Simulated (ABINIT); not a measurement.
# Quasiparticle gap of Ag3SI (Pm-3m) in ABINIT, part 2 of 3

How does a plane-wave GW calculation on Ag3SI (Pm-3m) run from the first input to the gap?

ABINIT 10.8.3; PBEsol and many-body steps on it, plane waves. Known limits of the many-body steps: not at the basis limit; d shell near the gap, gap tends to lie low; no spin-orbit coupling; coarse k mesh.

So far. Step 2 (Ground state): The gap is indirect, with the least direct gap 0.23 eV higher.

## (3) Bands along the symmetry lines

Level of this step: DFT, PBEsol, plane waves, norm-conserving pseudopotentials (ABINIT).

Levels along a band path, at the cheap level, show where the edges lie and whether the meshes to come will hold them.

File run.abi:

```
acell 3*1.0 Angstrom
rprim 
  4.890000000000 0.000000000000 0.000000000000
  0.000000000000 4.890000000000 0.000000000000
  0.000000000000 0.000000000000 4.890000000000
ntypat 3
znucl 47 16 53
natom 5
typat 1 1 1 2 3
xred 
  0.500000000000 0.500000000000 0.000000000000
  0.000000000000 0.500000000000 0.500000000000
  0.500000000000 0.000000000000 0.500000000000
  0.500000000000 0.500000000000 0.500000000000
  0.000000000000 0.000000000000 0.000000000000
pp_dirpath "pseudos"
pseudos "Ag.upf, S.upf, I.upf"
ecut 37
iscf -2
irdden 1
kptopt 0
nkpt 50
kpt 
  0.00000000 0.00000000 0.00000000
  0.00000000 0.06250000 0.00000000
  0.00000000 0.12500000 0.00000000
  0.00000000 0.18750000 0.00000000
  0.00000000 0.25000000 0.00000000
  0.00000000 0.31250000 0.00000000
  0.00000000 0.37500000 0.00000000
  0.00000000 0.43750000 0.00000000
  0.00000000 0.50000000 0.00000000
  0.06250000 0.50000000 0.00000000
  0.12500000 0.50000000 0.00000000
  0.18750000 0.50000000 0.00000000
  0.25000000 0.50000000 0.00000000
  0.31250000 0.50000000 0.00000000
  0.37500000 0.50000000 0.00000000
  0.43750000 0.50000000 0.00000000
  0.50000000 0.50000000 0.00000000
  0.43750000 0.43750000 0.00000000
  0.37500000 0.37500000 0.00000000
  0.31250000 0.31250000 0.00000000
  0.25000000 0.25000000 0.00000000
  0.18750000 0.18750000 0.00000000
  0.12500000 0.12500000 0.00000000
  0.06250000 0.06250000 0.00000000
  0.00000000 0.00000000 0.00000000
  0.06250000 0.06250000 0.06250000
  0.12500000 0.12500000 0.12500000
  0.18750000 0.18750000 0.18750000
  0.25000000 0.25000000 0.25000000
  0.31250000 0.31250000 0.31250000
  0.37500000 0.37500000 0.37500000
  0.43750000 0.43750000 0.43750000
  0.50000000 0.50000000 0.50000000
  0.43750000 0.50000000 0.43750000
  0.37500000 0.50000000 0.37500000
  0.31250000 0.50000000 0.31250000
  0.25000000 0.50000000 0.25000000
  0.18750000 0.50000000 0.18750000
  0.12500000 0.50000000 0.12500000
  0.06250000 0.50000000 0.06250000
  0.00000000 0.50000000 0.00000000
  0.50000000 0.50000000 0.50000000
  0.50000000 0.50000000 0.43750000
  0.50000000 0.50000000 0.37500000
  0.50000000 0.50000000 0.31250000
  0.50000000 0.50000000 0.25000000
  0.50000000 0.50000000 0.18750000
  0.50000000 0.50000000 0.12500000
  0.50000000 0.50000000 0.06250000
  0.50000000 0.50000000 0.00000000
istwfk *1
nband 42
nbdbuf 2
tolwfr 1e-08
nstep 40
prtwf 0
prtvol 0
indata_prefix "in"
outdata_prefix "out"
tmpdata_prefix "tmp"
```

On the command line:

```console
> OMP_NUM_THREADS=1 mpirun -n 4 abinit run.abi > log
```

Numbers of over 12 decimals in the logs are rounded to 6 here.

What it wrote:

```text
.Version 10.8.3 of ABINIT. v10.8.2 released Aug 2026.

 Symmetries : space group Pm -3 m (#221); Bravais cP (primitive cubic)
[... echo of the input left out ...]
== DATASET  1 ==================================================================
-   mpi_nproc: 4, omp_nthreads: 1 (-1 if OMP is not activated)

--- !DatasetInfo
iteration_state: {dtset: 1, }
dimensions: {natom: 5, nkpt: 50, mband: 42, nsppol: 1, nspinor: 1, nspden: 1, mpw: 8518, }
cutoff_energies: {ecut:  37.0, pawecutdg:  -1.0, }
electrons: {nelect:   7.00000000E+01, charge:   0.00000000E+00, occopt:   1.00000000E+00, tsmear:   1.00000000E-02, }

 Real(R)+Recip(G) space primitive vectors, cartesian coordinates (Bohr,Bohr^-1):
 R(1)=  9.2407608  0.0000000  0.0000000  G(1)=  0.1082162  0.0000000  0.0000000
 R(2)=  0.0000000  9.2407608  0.0000000  G(2)=  0.0000000  0.1082162  0.0000000
 R(3)=  0.0000000  0.0000000  9.2407608  G(3)=  0.0000000  0.0000000  0.1082162
 Unit cell volume ucvol=  7.8908389E+02 bohr^3
 Angles (23,13,12)=  9.00000000E+01  9.00000000E+01  9.00000000E+01 degrees

 getcut: wavevector=  0.0000  0.0000  0.0000  ngfft=  54  54  54
         ecut(hartree)=     37.000   => boxcut(ratio)=   2.13413

--- Pseudopotential description ------------------------------------------------
- Ag Generated using ONCVPSP code by D. R. Hamann
- 47.00000  19.00000  180301                  znucl, zion, pspdat
12 -116133 2 -1 1538                          pspcod,pspxc,lmax,lloc,mmax
     nproj     2     2     2
  pspatm : epsatm=   27.64581140
         --- l  ekb(1:nproj) -->
             0    9.559407   -0.398585
             1    3.418858   -0.136622
             2   -1.644397   -0.401551
 pspatm: atomic psp has been read  and splines computed

- S Generated using ONCVPSP code by D. R. Hamann
- 16.00000   6.00000  180301                  znucl, zion, pspdat
12 -116133 2 -1 1146                          pspcod,pspxc,lmax,lloc,mmax
     nproj     2     2     2
  pspatm : epsatm=    8.71840686
         --- l  ekb(1:nproj) -->
[...]
pspatm: atomic psp has been read  and splines computed

- I Generated using ONCVPSP code by D. R. Hamann
- 53.00000   7.00000  180301                  znucl, zion, pspdat
12 -116133 2 -1 1182                          pspcod,pspxc,lmax,lloc,mmax
     nproj     2     2     2
  pspatm : epsatm=   18.14238455
         --- l  ekb(1:nproj) -->
[...]
pspatm: atomic psp has been read  and splines computed

--------------------------------------------------------------------------------

================================================================================
 prteigrs : about to open file out_EIG
 Non-SCF case, kpt    1 (  0.00000  0.00000  0.00000), residuals and eigenvalues=
  2.81E-09  2.44E-09  7.09E-09  2.63E-09  4.13E-09  8.92E-09  3.89E-09  3.31E-09
  9.80E-09  2.60E-09  5.02E-09  6.70E-09  2.46E-09  3.11E-09  3.94E-09  4.94E-09
[...]
Non-SCF case, kpt   49 (  0.50000  0.50000  0.06250), residuals and eigenvalues=
[...]
Non-SCF case, kpt   50 (  0.50000  0.50000  0.00000), residuals and eigenvalues=
[...]
1.1590E-01  1.5756E-01  1.8370E-01  2.1113E-01  2.1113E-01  2.4437E-01
  2.7948E-01  3.7740E-01  3.7740E-01  4.4928E-01  4.4928E-01  4.9339E-01

--- !ResultsGS
iteration_state: {dtset: 1, }
comment   : Summary of ground state results
lattice_vectors:
- [  9.2407608,   0.0000000,   0.0000000, ]
- [  0.0000000,   9.2407608,   0.0000000, ]
- [  0.0000000,   0.0000000,   9.2407608, ]
lattice_lengths: [   9.24076,    9.24076,    9.24076, ]
lattice_angles: [ 90.000,  90.000,  90.000, ] # degrees, (23, 13, 12)
lattice_volume:   7.8908389E+02
convergence: {deltae:  0.000E+00, res2:  0.000E+00, residm:  9.998E-09, diffor:  0.000E+00, }
etotal    :  -4.88658637E+02
entropy   :   0.00000000E+00
fermie    :   2.11133888E-01
cartesian_stress_tensor: null
pressure_GPa: null
xred      :
- [  5.0000E-01,   5.0000E-01,   0.0000E+00, Ag]
- [  0.0000E+00,   5.0000E-01,   5.0000E-01, Ag]
- [  5.0000E-01,   0.0000E+00,   5.0000E-01, Ag]
- [  5.0000E-01,   5.0000E-01,   5.0000E-01,  S]
- [  0.0000E+00,   0.0000E+00,   0.0000E+00,  I]
cartesian_forces: null
force_length_stats: {min: null, max: null, mean: null, }

 Integrated electronic density in atomic spheres:
 ------------------------------------------------
 Atom  Sphere_radius  Integrated_density
[...]
================================================================================

 ----iterations are completed or convergence reached----

 Mean square residual over all n,k,spin=   58.142E-10; max=  99.982E-10
 reduced coordinates (array xred) for    5 atoms
[...]
0.500000000000      0.500000000000      0.500000000000
       0.000000000000      0.000000000000      0.000000000000

 cartesian coordinates (angstrom) at end:
    1      2.445000     2.445000     0.000000
    2      0.000000     2.445000     2.445000
    3      2.445000     0.000000     2.445000
    4      2.445000     2.445000     2.445000
    5      0.000000     0.000000     0.000000
 length scales=  1.889726125908  1.889726125908  1.889726125908 bohr
              =  1.000000000000  1.000000000000  1.000000000000 angstroms
 prteigrs : about to open file out_EIG
 Eigenvalues (hartree) for nkpt=  50  k points:
 kpt#   1, nband= 42, wtk=  1.00000, kpt=  0.0000  0.0000  0.0000 (reduced coord)
[...]
kpt#   2, nband= 42, wtk=  1.00000, kpt=  0.0000  0.0625  0.0000 (reduced coord)
[...]
kpt#   3, nband= 42, wtk=  1.00000, kpt=  0.0000  0.1250  0.0000 (reduced coord)
[...]
kpt#  49, nband= 42, wtk=  1.00000, kpt=  0.5000  0.5000  0.0625 (reduced coord)
[...]
0.44863    0.49271
 kpt#  50, nband= 42, wtk=  1.00000, kpt=  0.5000  0.5000  0.0000 (reduced coord)
[...]
0.08765    0.08925    0.09069    0.09152    0.09654    0.11590    0.11590    0.15756
   0.18370    0.21113    0.21113    0.24437    0.27948    0.37740    0.37740    0.44928
   0.44928    0.49339

== END DATASET(S) ==============================================================
================================================================================

 -outvars: echo values of variables after computation  --------
            nband          42
             nkpt          50
          spgroup         221
 [... the other variables as echoed above ...]

 Calculation completed.
```

Wall time 2 min (4 MPI ranks of Arm Neoverse V2, shared host); peak memory 0.57 GiB.

Numbers from this step:

* gap: 0.6743 eV
* k of the valence top: 0.5, 0.5, 0
* k of the conduction bottom: 0, 0, 0
* least direct gap: 0.9045 eV

The gap is 0.674 eV, as in the run before at this level.

The electronic bands at the labelled points (eV, zero at the top of the highest filled band):

```tsv
point	band 32	band 33	band 34	band 35	band 36	band 37	band 38	band 39
Γ	-2.85	-1.69	-1.69	-1.69	0.67	1.96	1.96	7.60
halfway	-2.51	-1.73	-1.43	-1.43	2.00	2.17	3.04	5.53
X	-2.11	-1.74	-1.24	-1.24	2.54	3.25	4.29	4.40
halfway	-1.77	-1.00	-0.71	-0.57	1.76	3.11	4.00	4.96
M	-1.46	-0.75	0.00	0.00	0.90	1.86	4.52	4.52
halfway	-2.12	-1.21	-1.17	-0.77	2.03	2.89	3.59	4.77
Γ	-2.85	-1.69	-1.69	-1.69	0.67	1.96	1.96	7.60
halfway	-2.34	-0.93	-0.93	-0.40	3.11	3.44	3.44	3.89
R	-2.92	-1.07	-1.07	-1.07	4.89	4.89	4.89	5.29
halfway	-1.92	-1.33	-0.44	-0.26	2.68	3.28	3.48	4.54
X	-2.11	-1.74	-1.24	-1.24	2.54	3.25	4.29	4.40
jump to R	-2.92	-1.07	-1.07	-1.07	4.89	4.89	4.89	5.29
halfway	-1.91	-1.23	-0.53	-0.53	2.63	3.47	4.49	4.49
M	-1.46	-0.75	0.00	0.00	0.90	1.86	4.52	4.52
```

## (4) Empty states on the mesh, 2×2×2 mesh, 122 bands

The sums over transitions need many empty states on a uniform mesh; this step solves for them.

File run.abi:

```
acell 3*1.0 Angstrom
rprim 
  4.890000000000 0.000000000000 0.000000000000
  0.000000000000 4.890000000000 0.000000000000
  0.000000000000 0.000000000000 4.890000000000
ntypat 3
znucl 47 16 53
natom 5
typat 1 1 1 2 3
xred 
  0.500000000000 0.500000000000 0.000000000000
  0.000000000000 0.500000000000 0.500000000000
  0.500000000000 0.000000000000 0.500000000000
  0.500000000000 0.500000000000 0.500000000000
  0.000000000000 0.000000000000 0.000000000000
pp_dirpath "pseudos"
pseudos "Ag.upf, S.upf, I.upf"
ecut 37
ngkpt 2 2 2
nshiftk 1
shiftk 0 0 0
kptopt 1
chksymbreak 0
iscf -2
irdden 1
istwfk *1
nband 122
nbdbuf 10
tolwfr 1e-09
nstep 60
prtvol 0
indata_prefix "in"
outdata_prefix "out"
tmpdata_prefix "tmp"
```

What it wrote:

```text
.Version 10.8.3 of ABINIT. v10.8.2 released Aug 2026.

 Symmetries : space group Pm -3 m (#221); Bravais cP (primitive cubic)
[... echo of the input left out ...]
== DATASET  1 ==================================================================
-   mpi_nproc: 4, omp_nthreads: 1 (-1 if OMP is not activated)

--- !DatasetInfo
iteration_state: {dtset: 1, }
dimensions: {natom: 5, nkpt: 4, mband: 122, nsppol: 1, nspinor: 1, nspden: 1, mpw: 8480, }
cutoff_energies: {ecut:  37.0, pawecutdg:  -1.0, }
electrons: {nelect:   7.00000000E+01, charge:   0.00000000E+00, occopt:   1.00000000E+00, tsmear:   1.00000000E-02, }

 Real(R)+Recip(G) space primitive vectors, cartesian coordinates (Bohr,Bohr^-1):
 R(1)=  9.2407608  0.0000000  0.0000000  G(1)=  0.1082162  0.0000000  0.0000000
 R(2)=  0.0000000  9.2407608  0.0000000  G(2)=  0.0000000  0.1082162  0.0000000
 R(3)=  0.0000000  0.0000000  9.2407608  G(3)=  0.0000000  0.0000000  0.1082162
 Unit cell volume ucvol=  7.8908389E+02 bohr^3
 Angles (23,13,12)=  9.00000000E+01  9.00000000E+01  9.00000000E+01 degrees

 getcut: wavevector=  0.0000  0.0000  0.0000  ngfft=  54  54  54
         ecut(hartree)=     37.000   => boxcut(ratio)=   2.13413

--- Pseudopotential description ------------------------------------------------
- Ag Generated using ONCVPSP code by D. R. Hamann
- 47.00000  19.00000  180301                  znucl, zion, pspdat
12 -116133 2 -1 1538                          pspcod,pspxc,lmax,lloc,mmax
     nproj     2     2     2
  pspatm : epsatm=   27.64581140
         --- l  ekb(1:nproj) -->
             0    9.559407   -0.398585
             1    3.418858   -0.136622
             2   -1.644397   -0.401551
 pspatm: atomic psp has been read  and splines computed

- S Generated using ONCVPSP code by D. R. Hamann
- 16.00000   6.00000  180301                  znucl, zion, pspdat
12 -116133 2 -1 1146                          pspcod,pspxc,lmax,lloc,mmax
     nproj     2     2     2
  pspatm : epsatm=    8.71840686
         --- l  ekb(1:nproj) -->
[...]
pspatm: atomic psp has been read  and splines computed

- I Generated using ONCVPSP code by D. R. Hamann
- 53.00000   7.00000  180301                  znucl, zion, pspdat
12 -116133 2 -1 1182                          pspcod,pspxc,lmax,lloc,mmax
     nproj     2     2     2
  pspatm : epsatm=   18.14238455
         --- l  ekb(1:nproj) -->
[...]
pspatm: atomic psp has been read  and splines computed

--------------------------------------------------------------------------------

================================================================================
 prteigrs : about to open file out_EIG
 Non-SCF case, kpt    1 (  0.00000  0.00000  0.00000), residuals and eigenvalues=
  3.76E-10  2.66E-10  3.57E-10  2.52E-10  6.59E-10  7.03E-10  3.88E-10  6.82E-10
  6.24E-10  3.73E-10  3.61E-10  8.63E-10  2.69E-10  1.75E-10  2.17E-10  3.05E-10
  7.30E-10  3.73E-10  5.21E-10  9.67E-10  1.71E-10  5.46E-10  2.18E-10  3.17E-10
[...]
1.70E-05  3.17E-04
 -3.1318E+00 -3.1318E+00 -3.1318E+00 -1.7942E+00 -1.7942E+00 -1.7942E+00
 -1.7904E+00 -1.7904E+00 -1.7904E+00 -1.7903E+00 -1.7903E+00 -1.7903E+00
 -2.9893E-01 -2.3557E-01  5.3029E-02  5.3029E-02  5.3029E-02  6.6265E-02
[...]
1.5577E+00  1.5577E+00  1.5577E+00  1.6717E+00  1.6717E+00  1.6717E+00
  1.6794E+00  1.6794E+00  1.6794E+00  1.7700E+00  1.7956E+00  1.7961E+00
  1.8259E+00  1.8262E+00
 prteigrs : prtvol=0 or 1, do not print more k-points.

--- !ResultsGS
iteration_state: {dtset: 1, }
comment   : Summary of ground state results
lattice_vectors:
- [  9.2407608,   0.0000000,   0.0000000, ]
- [  0.0000000,   9.2407608,   0.0000000, ]
- [  0.0000000,   0.0000000,   9.2407608, ]
lattice_lengths: [   9.24076,    9.24076,    9.24076, ]
lattice_angles: [ 90.000,  90.000,  90.000, ] # degrees, (23, 13, 12)
lattice_volume:   7.8908389E+02
convergence: {deltae:  0.000E+00, res2:  0.000E+00, residm:  9.971E-10, diffor:  0.000E+00, }
etotal    :  -4.88658637E+02
entropy   :   0.00000000E+00
fermie    :   2.11133888E-01
cartesian_stress_tensor: null
pressure_GPa: null
xred      :
- [  5.0000E-01,   5.0000E-01,   0.0000E+00, Ag]
- [  0.0000E+00,   5.0000E-01,   5.0000E-01, Ag]
- [  5.0000E-01,   0.0000E+00,   5.0000E-01, Ag]
- [  5.0000E-01,   5.0000E-01,   5.0000E-01,  S]
- [  0.0000E+00,   0.0000E+00,   0.0000E+00,  I]
cartesian_forces: null
force_length_stats: {min: null, max: null, mean: null, }

 Integrated electronic density in atomic spheres:
 ------------------------------------------------
 Atom  Sphere_radius  Integrated_density
[...]
================================================================================

 ----iterations are completed or convergence reached----

 Mean square residual over all n,k,spin=   50.834E-11; max=  99.708E-11
 reduced coordinates (array xred) for    5 atoms
[...]
0.500000000000      0.500000000000      0.500000000000
       0.000000000000      0.000000000000      0.000000000000

 cartesian coordinates (angstrom) at end:
    1      2.445000     2.445000     0.000000
    2      0.000000     2.445000     2.445000
    3      2.445000     0.000000     2.445000
    4      2.445000     2.445000     2.445000
    5      0.000000     0.000000     0.000000
 length scales=  1.889726125908  1.889726125908  1.889726125908 bohr
              =  1.000000000000  1.000000000000  1.000000000000 angstroms
 prteigrs : about to open file out_EIG
 Eigenvalues (hartree) for nkpt=   4  k points:
 kpt#   1, nband=122, wtk=  0.12500, kpt=  0.0000  0.0000  0.0000 (reduced coord)
[...]
1.51850    1.52169    1.52169    1.52169    1.55775    1.55775    1.55775    1.67168
   1.67168    1.67168    1.67940    1.67940    1.67940    1.77004    1.79563    1.79614
   1.82591    1.82621
 prteigrs : prtvol=0 or 1, do not print more k-points.

== END DATASET(S) ==============================================================
================================================================================

 -outvars: echo values of variables after computation  --------
            nband         122
             nkpt           4
          spgroup         221
 [... the other variables as echoed above ...]

 Calculation completed.
```

The job ended after 38 s (4 MPI ranks; peak memory 0.41 GiB).

This step gave:

* gap: 0.6743 eV
* k of the valence top: 0.5, 0.5, 0
* k of the conduction bottom: 0, 0, 0
* least direct gap: 0.9045 eV
* k points computed: 4
* lowest point of the top converged band, above the valence top: 37.00 eV

On this mesh the gap is 0.674 eV.

## (5) Screening, 2×2×2 mesh, 112 bands, screening to 106.1 eV

The RPA dielectric matrix is built and inverted for each q.

This step: RPA screening on PBEsol, plane waves, norm-conserving pseudopotentials.

Changes to run.abi since step 4:

```diff
@@ -23,10 +23,11 @@
 chksymbreak 0
-iscf -2
-irdden 1
 istwfk *1
-nband 122
-nbdbuf 10
-tolwfr 1e-09
-nstep 60
-prtvol 0
+occopt 1
+irdwfk 1
+optdriver 3
+nband 112
+ecuteps 3.9
+inclvkb 2
+awtr 1
+symchi 1
 indata_prefix "in"
```

What it wrote:

```text
.Version 10.8.3 of ABINIT. v10.8.2 released Aug 2026.

 Symmetries : space group Pm -3 m (#221); Bravais cP (primitive cubic)
[... echo of the input left out ...]
== DATASET  1 ==================================================================
-   mpi_nproc: 4, omp_nthreads: 1 (-1 if OMP is not activated)

--- !DatasetInfo
iteration_state: {dtset: 1, }
dimensions: {natom: 5, nkpt: 4, mband: 112, nsppol: 1, nspinor: 1, nspden: 1, mpw: 8480, }
cutoff_energies: {ecut:  37.0, pawecutdg:  -1.0, }
electrons: {nelect:   7.00000000E+01, charge:   0.00000000E+00, occopt:   1.00000000E+00, tsmear:   1.00000000E-02, }

 SCREENING: Calculation of the susceptibility and dielectric matrices

 Based on a program developped by R.W. Godby, V. Olevano, G. Onida, and L. Reining.
 Incorporated in ABINIT by V. Olevano, G.-M. Rignanese, and M. Torrent.
.Using double precision arithmetic ; gwpc =  8

[... cell and pseudopotentials left out ...]
--------------------------------------------------------------------------------

 ==== K-mesh for the wavefunctions ====
 Number of points in the irreducible wedge :     4
[... list of points left out ...]
 Together with 48 symmetry operations and time-reversal symmetry
 yields     8 points in the full Brillouin Zone.

 ==== Q-mesh for the screening function ====
 Number of points in the irreducible wedge :     4
[... list of points left out ...]
 Together with 48 symmetry operations and time-reversal symmetry
 yields     8 points in the full Brillouin Zone.

 setmesh: FFT mesh size selected  =    36x   36x   36
          total number of points  =        46656

 vcoul_init : cutoff-mode = AUXILIARY_FUNCTION
 q-points for optical limit:   1
     1)      0.000010    0.000020    0.000030

- screening: taking advantage of time-reversal symmetry
- Maximum band index for partially occupied states nbvw = 35
- Remaining bands to be divided among processors   nbcw = 77
- Number of bands treated by each node ~19

 Number of electrons calculated from density =   70.0000; Expected =   70.0000
 average of density, n =  0.088710
 r_s =    1.3910
 omega_plasma =   28.7305 [eV]

 calculating chi0 at frequencies [eV] :
  1    0.000000E+00    0.000000E+00
  2    0.000000E+00    2.873049E+01

--------------------------------------------------------------------------------
  q-point number  1        q = ( 0.000000, 0.000000, 0.000000) [r.l.u.]
--------------------------------------------------------------------------------
[... chi0 elements left out ...]
 For q-point:  0.000010 0.000020 0.000030
  dielectric constant =  22.4929
  dielectric constant without local fields =  24.0680

  Average fulfillment of the sum rule on Im[epsilon] for q-point    1 :     39.21  [%]
[... wings left out ...]
  q-point number  2        q = ( 0.500000, 0.000000, 0.000000) [r.l.u.]
--------------------------------------------------------------------------------
[... chi0 elements left out ...]
  Average fulfillment of the sum rule on Im[epsilon] for q-point    2 :     46.19  [%]

 [... 2 further q-points ...]
```

It took 29 s on 4 MPI ranks; peak memory 1.3 GiB; 2 min of CPU time.

Numbers from this step:

```yaml
eps_infinity_with_local_fields_on_this_mesh_along_the_program_s_q_direction: 22.49
the_same_without_local_fields: 24.07
plasma_frequency: 28.73 eV
plane_waves_in_the_screening_matrix: 257
```

Local fields lower ε∞ by 7 %. On a Γ-centred mesh this coarse the value itself is usually too large, while a short band sum pulls it down.

(Continued in part 3 of 3.)

[Paths, hosts, dates, memory and timing lines, banners, echoed tables and standing remarks are left out of the program output.]

[Logs are printed without paths, hosts, clocks, repeated set-up lines and the standing remarks that a program may print on its own settings, such as how far it seeks lower states.]

[Runs of the session that timed out or met a known fault of the program may be left out.]

[Hosts, paths, dates, database ids (printed as entryN), source tags and the programs' standing remarks are cut or masked in the printed files.]

[G0W0 gaps are taken among the corrected bands and points alone; a level outside them can change the order at an edge.]

[Where the unnamed code stands beside ABINIT at settings called matched, ABINIT's density can come from a denser mesh and the files from another edition; pairs whose starting gaps differed by over 0.03 eV were left out, so agreement reads better than it is.]
